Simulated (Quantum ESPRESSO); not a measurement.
# TlCl: band edges, effective masses and transport, part 4 of 5

Wanted: the gap, valleys, effective masses and constant-relaxation-time transport of TlCl.

Quantum ESPRESSO 7.5; DFT LDA, scalar-relativistic, plane waves, PseudoDojo norm-conserving pseudopotentials.

So far, gap on the ground-state mesh (eV): step 2 (a first look on a coarse mesh) 2.18; step 3 (relaxing cell and atoms, occupations fixed, SCF threshold …) 1.73. The relaxed cell has a = 6.194 Å (conventional setting).

### Step 6. Bands along a path

The levels are followed along a path through the zone.

A path through the symmetry points, for the eye.

File bands.in:

```
 &control
  verbosity = 'high'
    calculation='bands',
    prefix='x',
    outdir='./tmp',
    pseudo_dir='./pseudo',
 /
 &system
  nbnd = 18
    ibrav=0,
    nat=2,
    ntyp=2,
    ecutwfc=62.0,
    occupations='fixed',
 /
 &electrons
  diago_full_acc = .true.
  diago_thr_init = 1.0d-9
    conv_thr=1.0d-12,
    mixing_beta=0.7,
    electron_maxstep=100,
 /
ATOMIC_SPECIES
 Tl    204.3800  Tl.upf
 Cl     35.4500  Cl.upf
CELL_PARAMETERS angstrom
     0.000000000    3.096905610    3.096905610
     3.096905610    0.000000000    3.096905610
     3.096905610    3.096905610    0.000000000
ATOMIC_POSITIONS crystal
 Tl     0.000000000   0.000000000   0.000000000
 Cl     0.500000000   0.500000000   0.500000000
K_POINTS crystal
 50
   0.000000000  0.000000000  0.000000000 1
   0.062500000  0.000000000  0.062500000 1
   0.125000000  0.000000000  0.125000000 1
   0.187500000  0.000000000  0.187500000 1
   0.250000000  0.000000000  0.250000000 1
   0.312500000  0.000000000  0.312500000 1
   0.375000000  0.000000000  0.375000000 1
   0.437500000  0.000000000  0.437500000 1
      [... 42 more points cut here ...]
```

The run is started by

```bash
> OMP_NUM_THREADS=1 mpirun -n 4 pw.x -nk 4 -in bands.in > bands.out
```

What it wrote:

```text
[banner, memory and clock lines left out]
Program PWSCF v.7.5

     Atomic positions and unit cell read from directory:
     ./tmp/x.save/

     Message from routine setup:
     using ibrav=0 with symmetry is DISCOURAGED, use correct ibrav instead

     G-vector sticks info

     bravais-lattice index     =            0
     lattice parameter (alat)  =       8.2764  a.u.
     unit-cell volume          =     400.8764 (a.u.)^3
     number of atoms/cell      =            2
     number of atomic types    =            2
     number of electrons       =        20.00
     number of Kohn-Sham states=           18
     kinetic-energy cutoff     =      62.0000  Ry
     charge density cutoff     =     248.0000  Ry
     Exchange-correlation= SLA  PW   NOGX NOGC
                           (   1   4   0   0   0   0   0)

     celldm(1)=   8.276407  celldm(2)=   0.000000  celldm(3)=   0.000000
     celldm(4)=   0.000000  celldm(5)=   0.000000  celldm(6)=   0.000000

     crystal axes: (cart. coord. in units of alat)
               a(1) = (   0.000000   0.707107   0.707107 )
               a(2) = (   0.707107   0.000000   0.707107 )
               a(3) = (   0.707107   0.707107   0.000000 )

     reciprocal axes: (cart. coord. in units 2 pi/alat)
               b(1) = ( -0.707107  0.707107  0.707107 )
               b(2) = (  0.707107 -0.707107  0.707107 )
               b(3) = (  0.707107  0.707107 -0.707107 )

     PseudoPot. # 1 for Tl read from file:
     ./pseudo/Tl.upf
     Pseudo is Norm-conserving + core correction, Zval = 13.0
     Using radial grid of 1936 points,  6 beta functions with:
                l(1) =   0
                l(2) =   0
                l(3) =   1
                l(4) =   1
                l(5) =   2
                l(6) =   2

     PseudoPot. # 2 for Cl read from file:
     ./pseudo/Cl.upf
     Pseudo is Norm-conserving + core correction, Zval =  7.0
     Using radial grid of 1016 points,  6 beta functions with:
                l(1) =   0
                l(2) =   0
                l(3) =   1
                l(4) =   1
                l(5) =   2
                l(6) =   2

     atomic species   valence    mass     pseudopotential
     Tl               13.00   204.38000     Tl( 1.00)
     Cl                7.00    35.45000     Cl( 1.00)

     48 Sym. Ops., with inversion, found

   Cartesian axes

     site n.     atom                  positions (alat units)
         1        Tl     tau(   1) = (   0.0000000   0.0000000   0.0000000  )
         2        Cl     tau(   2) = (   0.7071068   0.7071068   0.7071068  )

   Crystallographic axes

     site n.     atom                  positions (cryst. coord.)
         1        Tl     tau(   1) = (  0.0000000  0.0000000  0.0000000  )
         2        Cl     tau(   2) = (  0.5000000  0.5000000  0.5000000  )

     number of k points=    50
                       cart. coord. in units 2pi/alat
        k(    1) = (   0.0000000   0.0000000   0.0000000), wk =   0.0400000
        k(    2) = (   0.0000000   0.0883883   0.0000000), wk =   0.0400000
        k(    3) = (   0.0000000   0.1767767   0.0000000), wk =   0.0400000
        k(    4) = (  -0.0000000   0.2651650   0.0000000), wk =   0.0400000
        k(    5) = (   0.0000000   0.3535534   0.0000000), wk =   0.0400000
        k(    6) = (   0.0000000   0.4419417  -0.0000000), wk =   0.0400000
        [...]

                       cryst. coord.
        k(    1) = (   0.0000000   0.0000000   0.0000000), wk =   0.0400000
        k(    2) = (   0.0625000   0.0000000   0.0625000), wk =   0.0400000
        k(    3) = (   0.1250000   0.0000000   0.1250000), wk =   0.0400000
        k(    4) = (   0.1875000   0.0000000   0.1875000), wk =   0.0400000
        k(    5) = (   0.2500000   0.0000000   0.2500000), wk =   0.0400000
        k(    6) = (   0.3125000   0.0000000   0.3125000), wk =   0.0400000
        [...]

     Dense  grid:    26469 G-vectors     FFT dimensions: (  45,  45,  45)

     Dynamical RAM for                 wfc:       0.91 MB

     Dynamical RAM for     wfc (w. buffer):       0.91 MB

     Dynamical RAM for           str. fact:       0.81 MB

     Dynamical RAM for           local pot:       0.00 MB

     Dynamical RAM for          nlocal pot:       1.82 MB

     Dynamical RAM for                qrad:       2.53 MB

     Dynamical RAM for          rho,v,vnew:       3.30 MB

     Dynamical RAM for           G-vectors:       1.72 MB

     Dynamical RAM for          h,s,v(r/c):       0.06 MB

     Dynamical RAM for          <psi|beta>:       0.01 MB

     Dynamical RAM for                 psi:       1.82 MB

     Dynamical RAM for                hpsi:       1.82 MB

     Dynamical RAM for      wfcinit/wfcrot:       1.82 MB

     The potential is recalculated from file :
     ./tmp/x.save/charge-density

     Starting wfcs are   13 randomized atomic wfcs +    5 random wfcs

     Band Structure Calculation
     Davidson diagonalization with overlap

     Computing kpt #:     1  of    13 on this pool

     Computing kpt #:     2  of    13 on this pool

     Computing kpt #:     3  of    13 on this pool

     Computing kpt #:     4  of    13 on this pool

     Computing kpt #:     5  of    13 on this pool

     Computing kpt #:     6  of    13 on this pool

     Computing kpt #:     7  of    13 on this pool

     Computing kpt #:     8  of    13 on this pool

     Computing kpt #:     9  of    13 on this pool

     Computing kpt #:    10  of    13 on this pool

     Computing kpt #:    11  of    13 on this pool

     Computing kpt #:    12  of    13 on this pool

     Computing kpt #:    13  of    13 on this pool

     ethr =  1.00E-09,  avg # of iterations = 36.3

     End of band structure calculation

          k = 0.0000 0.0000 0.0000 (  3287 PWs)   bands (ev):

    -9.4031  -4.8710  -4.8710  -4.8710  -4.8553  -4.8553   0.6568   2.6670
     2.6670   2.6670  12.1061  12.1061  12.1061  13.5421  13.5421  13.5421
    15.1537  15.2321

          k = 0.0000 0.0884 0.0000 (  3323 PWs)   bands (ev):

    -9.3907  -4.8726  -4.8680  -4.8680  -4.8617  -4.8539   0.5393   2.6477
     2.6477   2.8709  11.4063  11.8984  11.8984  13.2217  13.8972  13.8972
    15.4565  15.5892

          k = 0.0000 0.1768 0.0000 (  3307 PWs)   bands (ev):

    -9.3567  -4.8771  -4.8752  -4.8594  -4.8594  -4.8499   0.3109   2.5913
     2.5913   3.3164  10.2005  11.5672  11.5672  12.6647  14.6612  14.6612
    15.6651  15.9458

          k =-0.0000 0.2652 0.0000 (  3323 PWs)   bands (ev):

    -9.3104  -4.8839  -4.8811  -4.8460  -4.8460  -4.8439   0.1225   2.5031
     2.5031   3.7062   9.1959  11.3261  11.3261  12.1375  15.5866  15.5866
    15.9523  16.1382

     [... levels at further points cut ...]
          k = 0.0000 0.7071 0.0000 (  3306 PWs)   bands (ev):

    -9.1855  -4.9130  -4.8183  -4.7818  -4.7818  -4.6684   1.1159   1.1670
     2.0870   2.0870   9.9858  10.8986  11.3673  11.3673  17.0821  17.5184
    18.1170  18.1170

     XML data file, pseudopotentials, collected wavefunctions
```

Run time: 9.1 s. Hardware: 4 MPI ranks of Arm Neoverse V2, shared host; peak memory 0.08 GiB; 36 s of CPU time.

Electronic bands along the path, in eV, zero at the Fermi or highest occupied level of the dense run; v1 is the highest filled band, c1 the lowest empty one:

```tsv
point	v4	v3	v2	v1	c1	c2	c3	c4
Γ	-4.46	-2.46	-2.46	-2.46	6.98	6.98	6.98	8.42
halfway	-5.08	-2.73	-2.73	-1.39	3.61	6.09	6.09	6.57
X	-4.01	-3.96	-3.04	-3.04	4.86	5.78	6.25	6.25
halfway	-4.38	-3.93	-2.95	-2.53	4.83	5.07	5.98	6.83
U	-4.94	-3.73	-2.72	-1.73	4.01	4.76	5.40	7.80
jump to K	-4.94	-3.73	-2.72	-1.73	4.01	4.76	5.40	7.80
halfway	-5.39	-2.83	-2.19	-0.86	3.21	4.87	5.17	9.19
Γ	-4.46	-2.46	-2.46	-2.46	6.98	6.98	6.98	8.42
halfway	-5.33	-2.33	-2.33	-1.26	3.79	5.31	5.31	8.26
L	-5.89	-2.20	-2.20	0.00	1.73	4.32	4.32	9.17
halfway	-5.51	-2.95	-2.59	-0.81	2.80	4.68	4.77	9.54
W	-4.81	-3.53	-3.53	-1.19	4.03	4.78	4.78	9.55
halfway	-4.52	-3.87	-3.18	-2.04	4.81	5.08	5.10	7.56
X	-4.01	-3.96	-3.04	-3.04	4.86	5.78	6.25	6.25
```

The electronic bands as a text plot (rows in eV, shown from -5.9 to 6.1 only):

```
    5.9 |     ++++++++ ++          ++      +                   ++
    5.4 |             +  ++     +++++    ++ +                 ++
    4.9 |  ++      ++++++++++++++          + ++       +++++++++++
    4.4 |         +      +    ++               +++++++      +
    3.9 |    +  ++        +      ++         +            +++
    3.4 |     ++           +    +                      ++
    2.9 |                   ++++             ++       +
    2.4 |                                      +     +
    1.9 |                                       +++++
    1.4 |
    0.9 |
    0.4 |
   -0.1 |                                       *****
   -0.6 |                   *****            ***     **
   -1.1 |                  *     **         *          *****
   -1.6 |  *******        *        **      *                *
   -2.1 | *             **  **********  *** *********        **
   -2.6 |**********   ** ***    ************        ****       *
   -3.1 |         *******   ****                      ***   *****
   -3.6 |                ***                             *****
   -4.1 |            ****                                     ***
   -4.6 |****     ***  ***           ******               ****
   -5.1 |    *****        **     ****      **          ***
   -5.6 |                   *****            **********
         Γ           X  U|K            Γ         L        W     X
```

The path shows a direct gap of 1.73 eV (valence top at L, conduction bottom at L).

### Step 7. Curvature at the band edges

The curvature is taken from levels at small steps around each extremum, in 13 directions and at two step lengths.

Edit bands.in of step 6 so:

```diff
@@ -33,11 +33,11 @@
 K_POINTS crystal
- 50
-   0.000000000  0.000000000  0.000000000 1
-   0.062500000  0.000000000  0.062500000 1
-   0.125000000  0.000000000  0.125000000 1
-   0.187500000  0.000000000  0.187500000 1
-   0.250000000  0.000000000  0.250000000 1
-   0.312500000  0.000000000  0.312500000 1
-   0.375000000  0.000000000  0.375000000 1
-   0.437500000  0.000000000  0.437500000 1
-      [... 42 more points cut here ...]
+ 106
+   0.000000000  0.000000000 -0.500000000 1
+   0.000000000  0.019715513 -0.480284487 1
+   0.019715513  0.000000000 -0.480284487 1
+   0.019715513  0.019715513 -0.500000000 1
+   0.013940973  0.013940973 -0.472118053 1
+  -0.013940973  0.013940973 -0.500000000 1
+   0.013940973  0.027881947 -0.486059027 1
+  -0.013940973  0.000000000 -0.486059027 1
+      [... 98 more points cut here ...]
```

What it wrote:

```text
[banner, memory and clock lines left out]
Program PWSCF v.7.5

     Atomic positions and unit cell read from directory:
     ./tmp/x.save/

     Message from routine setup:
     using ibrav=0 with symmetry is DISCOURAGED, use correct ibrav instead

     G-vector sticks info

     bravais-lattice index     =            0
     lattice parameter (alat)  =       8.2764  a.u.
     unit-cell volume          =     400.8764 (a.u.)^3
     number of atoms/cell      =            2
     number of atomic types    =            2
     number of electrons       =        20.00
     number of Kohn-Sham states=           18
     kinetic-energy cutoff     =      62.0000  Ry
     charge density cutoff     =     248.0000  Ry
     Exchange-correlation= SLA  PW   NOGX NOGC
                           (   1   4   0   0   0   0   0)

     celldm(1)=   8.276407  celldm(2)=   0.000000  celldm(3)=   0.000000
     celldm(4)=   0.000000  celldm(5)=   0.000000  celldm(6)=   0.000000

     crystal axes: (cart. coord. in units of alat)
               a(1) = (   0.000000   0.707107   0.707107 )
               a(2) = (   0.707107   0.000000   0.707107 )
               a(3) = (   0.707107   0.707107   0.000000 )

     reciprocal axes: (cart. coord. in units 2 pi/alat)
               b(1) = ( -0.707107  0.707107  0.707107 )
               b(2) = (  0.707107 -0.707107  0.707107 )
               b(3) = (  0.707107  0.707107 -0.707107 )

     PseudoPot. # 1 for Tl read from file:
     ./pseudo/Tl.upf
     Pseudo is Norm-conserving + core correction, Zval = 13.0
     Using radial grid of 1936 points,  6 beta functions with:
                l(1) =   0
                l(2) =   0
                l(3) =   1
                l(4) =   1
                l(5) =   2
                l(6) =   2

     PseudoPot. # 2 for Cl read from file:
     ./pseudo/Cl.upf
     Pseudo is Norm-conserving + core correction, Zval =  7.0
     Using radial grid of 1016 points,  6 beta functions with:
                l(1) =   0
                l(2) =   0
                l(3) =   1
                l(4) =   1
                l(5) =   2
                l(6) =   2

     atomic species   valence    mass     pseudopotential
     Tl               13.00   204.38000     Tl( 1.00)
     Cl                7.00    35.45000     Cl( 1.00)

     48 Sym. Ops., with inversion, found

   Cartesian axes

     site n.     atom                  positions (alat units)
         1        Tl     tau(   1) = (   0.0000000   0.0000000   0.0000000  )
         2        Cl     tau(   2) = (   0.7071068   0.7071068   0.7071068  )

   Crystallographic axes

     site n.     atom                  positions (cryst. coord.)
         1        Tl     tau(   1) = (  0.0000000  0.0000000  0.0000000  )
         2        Cl     tau(   2) = (  0.5000000  0.5000000  0.5000000  )

     number of k points=   106
                       cart. coord. in units 2pi/alat
        k(    1) = (  -0.3535534  -0.3535534   0.3535534), wk =   0.0188679
        k(    2) = (  -0.3256714  -0.3535534   0.3535534), wk =   0.0188679
        k(    3) = (  -0.3535534  -0.3256714   0.3535534), wk =   0.0188679
        k(    4) = (  -0.3535534  -0.3535534   0.3814353), wk =   0.0188679
        k(    5) = (  -0.3338379  -0.3338379   0.3535534), wk =   0.0188679
        k(    6) = (  -0.3338379  -0.3732689   0.3535534), wk =   0.0188679
        [...]

                       cryst. coord.
        k(    1) = (  -0.0000000  -0.0000000  -0.5000000), wk =   0.0188679
        k(    2) = (  -0.0000000   0.0197155  -0.4802845), wk =   0.0188679
        k(    3) = (   0.0197155  -0.0000000  -0.4802845), wk =   0.0188679
        k(    4) = (   0.0197155   0.0197155  -0.5000000), wk =   0.0188679
        k(    5) = (   0.0139410   0.0139410  -0.4721181), wk =   0.0188679
        k(    6) = (  -0.0139410   0.0139410  -0.5000000), wk =   0.0188679
        [...]

     Dense  grid:    26469 G-vectors     FFT dimensions: (  45,  45,  45)

     Dynamical RAM for                 wfc:       0.91 MB

     Dynamical RAM for     wfc (w. buffer):       0.91 MB

     Dynamical RAM for           str. fact:       0.81 MB

     Dynamical RAM for           local pot:       0.00 MB

     Dynamical RAM for          nlocal pot:       1.82 MB

     Dynamical RAM for                qrad:       2.53 MB

     Dynamical RAM for          rho,v,vnew:       3.30 MB

     Dynamical RAM for           G-vectors:       1.72 MB

     Dynamical RAM for          h,s,v(r/c):       0.06 MB

     Dynamical RAM for          <psi|beta>:       0.01 MB

     Dynamical RAM for                 psi:       1.82 MB

     Dynamical RAM for                hpsi:       1.82 MB

     Dynamical RAM for      wfcinit/wfcrot:       1.82 MB

     The potential is recalculated from file :
     ./tmp/x.save/charge-density

     Starting wfcs are   13 randomized atomic wfcs +    5 random wfcs

     Band Structure Calculation
     Davidson diagonalization with overlap

     Computing kpt #:     1  of    27 on this pool

     Computing kpt #:     2  of    27 on this pool

     Computing kpt #:     3  of    27 on this pool

     Computing kpt #:     4  of    27 on this pool

     Computing kpt #:     5  of    27 on this pool

     Computing kpt #:     6  of    27 on this pool

     Computing kpt #:     7  of    27 on this pool

     Computing kpt #:     8  of    27 on this pool

     Computing kpt #:     9  of    27 on this pool

     Computing kpt #:    10  of    27 on this pool

     Computing kpt #:    11  of    27 on this pool

     Computing kpt #:    12  of    27 on this pool

     Computing kpt #:    13  of    27 on this pool

     Computing kpt #:    14  of    27 on this pool

     Computing kpt #:    15  of    27 on this pool

     Computing kpt #:    16  of    27 on this pool

[...]
Computing kpt #:    20  of    27 on this pool

     Computing kpt #:    21  of    27 on this pool

     Computing kpt #:    22  of    27 on this pool

     Computing kpt #:    23  of    27 on this pool

     Computing kpt #:    24  of    27 on this pool

     Computing kpt #:    25  of    27 on this pool

     Computing kpt #:    26  of    27 on this pool

     Computing kpt #:    27  of    27 on this pool

     ethr =  1.00E-09,  avg # of iterations = 46.0

     End of band structure calculation

          k =-0.3536-0.3536 0.3536 (  3316 PWs)   bands (ev):

    -9.1400  -4.9314  -4.9314  -4.8862  -4.8027  -4.8027  -0.7662   2.9247
     2.9247   5.1217   6.8515   9.4447   9.4447  14.2894  16.4824  16.5115
    16.5115  18.2507

          k =-0.3257-0.3536 0.3536 (  3305 PWs)   bands (ev):

    -9.1406  -4.9311  -4.9302  -4.8859  -4.8029  -4.8026  -0.7614   2.9125
     2.9242   5.1044   6.8723   9.4490   9.4569  14.2870  16.4646  16.4720
    16.5231  18.2714

          k =-0.3536-0.3257 0.3536 (  3305 PWs)   bands (ev):

    -9.1406  -4.9311  -4.9302  -4.8859  -4.8029  -4.8026  -0.7614   2.9125
     2.9242   5.1044   6.8723   9.4490   9.4569  14.2870  16.4646  16.4720
    16.5231  18.2714

          k =-0.3536-0.3536 0.3814 (  3305 PWs)   bands (ev):

    -9.1406  -4.9311  -4.9302  -4.8859  -4.8029  -4.8026  -0.7614   2.9125
     2.9242   5.1044   6.8723   9.4490   9.4569  14.2870  16.4646  16.4720
    16.5231  18.2714

     [... levels at further points cut ...]
          k =-0.3214-0.3857 0.3214 (  3299 PWs)   bands (ev):

    -9.1410  -4.9290  -4.9272  -4.8848  -4.8032  -4.8024  -0.7473   2.8811
     2.9049   5.0557   6.9271   9.4704   9.4828  14.3044  16.3084  16.5258
    16.5278  18.2519

     XML data file, pseudopotentials, collected wavefunctions
```

The job ended after 18 s (4 MPI ranks; peak memory 0.08 GiB).

This step gave:

```
gap                             : 1.730 eV
least direct gap at the extrema : 1.730 eV
```

Principal masses from central differences at 0.008 and 0.03 1/Å; none where several bands meet, where no mass tensor could be fitted or where the gap at the point is too small for a parabola; 0.04 and 0.08 1/Å away from Γ, extrapolated to zero step, since the plane-wave count jumps with k. Band extrema:

```tsv
band	point	k1	k2	k3	valleys in the zone	degeneracy	E - E_VBM (eV)	direct gap there (eV)	m1 (m_e)	m2 (m_e)	m3 (m_e)	DOS mass of one valley (m_e)	conductivity mass (m_e)	non-parabolicity (1/eV)
conduction	L	0	0	-0.5	4	1	1.73	1.73	0.228	0.334	0.334	0.294	0.289	-
valence	L	0	0	-0.5	4	1	0	1.73	0.302	0.372	0.372	0.347	0.345	-
```

Cartesian directions of the cell. Directional masses, by row:

```tsv
band	point	branch from the edge	offset from the edge (eV)	m along 100 (m_e)	m along 010 (m_e)	m along 001 (m_e)	m along 110 (m_e)	m along 101 (m_e)	m along 011 (m_e)	m along 111 (m_e)
conduction	L	1	0	0.289	0.289	0.289	0.254	0.333	0.333	0.317
valence	L	1	0	0.346	0.346	0.346	0.322	0.372	0.372	0.362
```

The band alignment (eV, zero at the valence-band maximum):

```tsv
	energy (eV)
conduction L	1.73
valence L	0.00
```

The refined gap is 1.730 eV, within a few meV of the value on the ground-state mesh. Spin–orbit coupling is left out, and with these heavy atoms it can move the edges and change the masses.

(Continued in part 5 of 5.)

[Launcher and loader lines and one remark on files are left out of these logs.]

[Logs are printed without paths, hosts, clocks, repeated set-up lines and the standing remarks that a program may print on its own settings, such as how far it seeks lower states.]

[Hosts, paths, dates, database ids (printed as entryN), source tags and the programs' standing remarks are cut or masked in the printed files.]
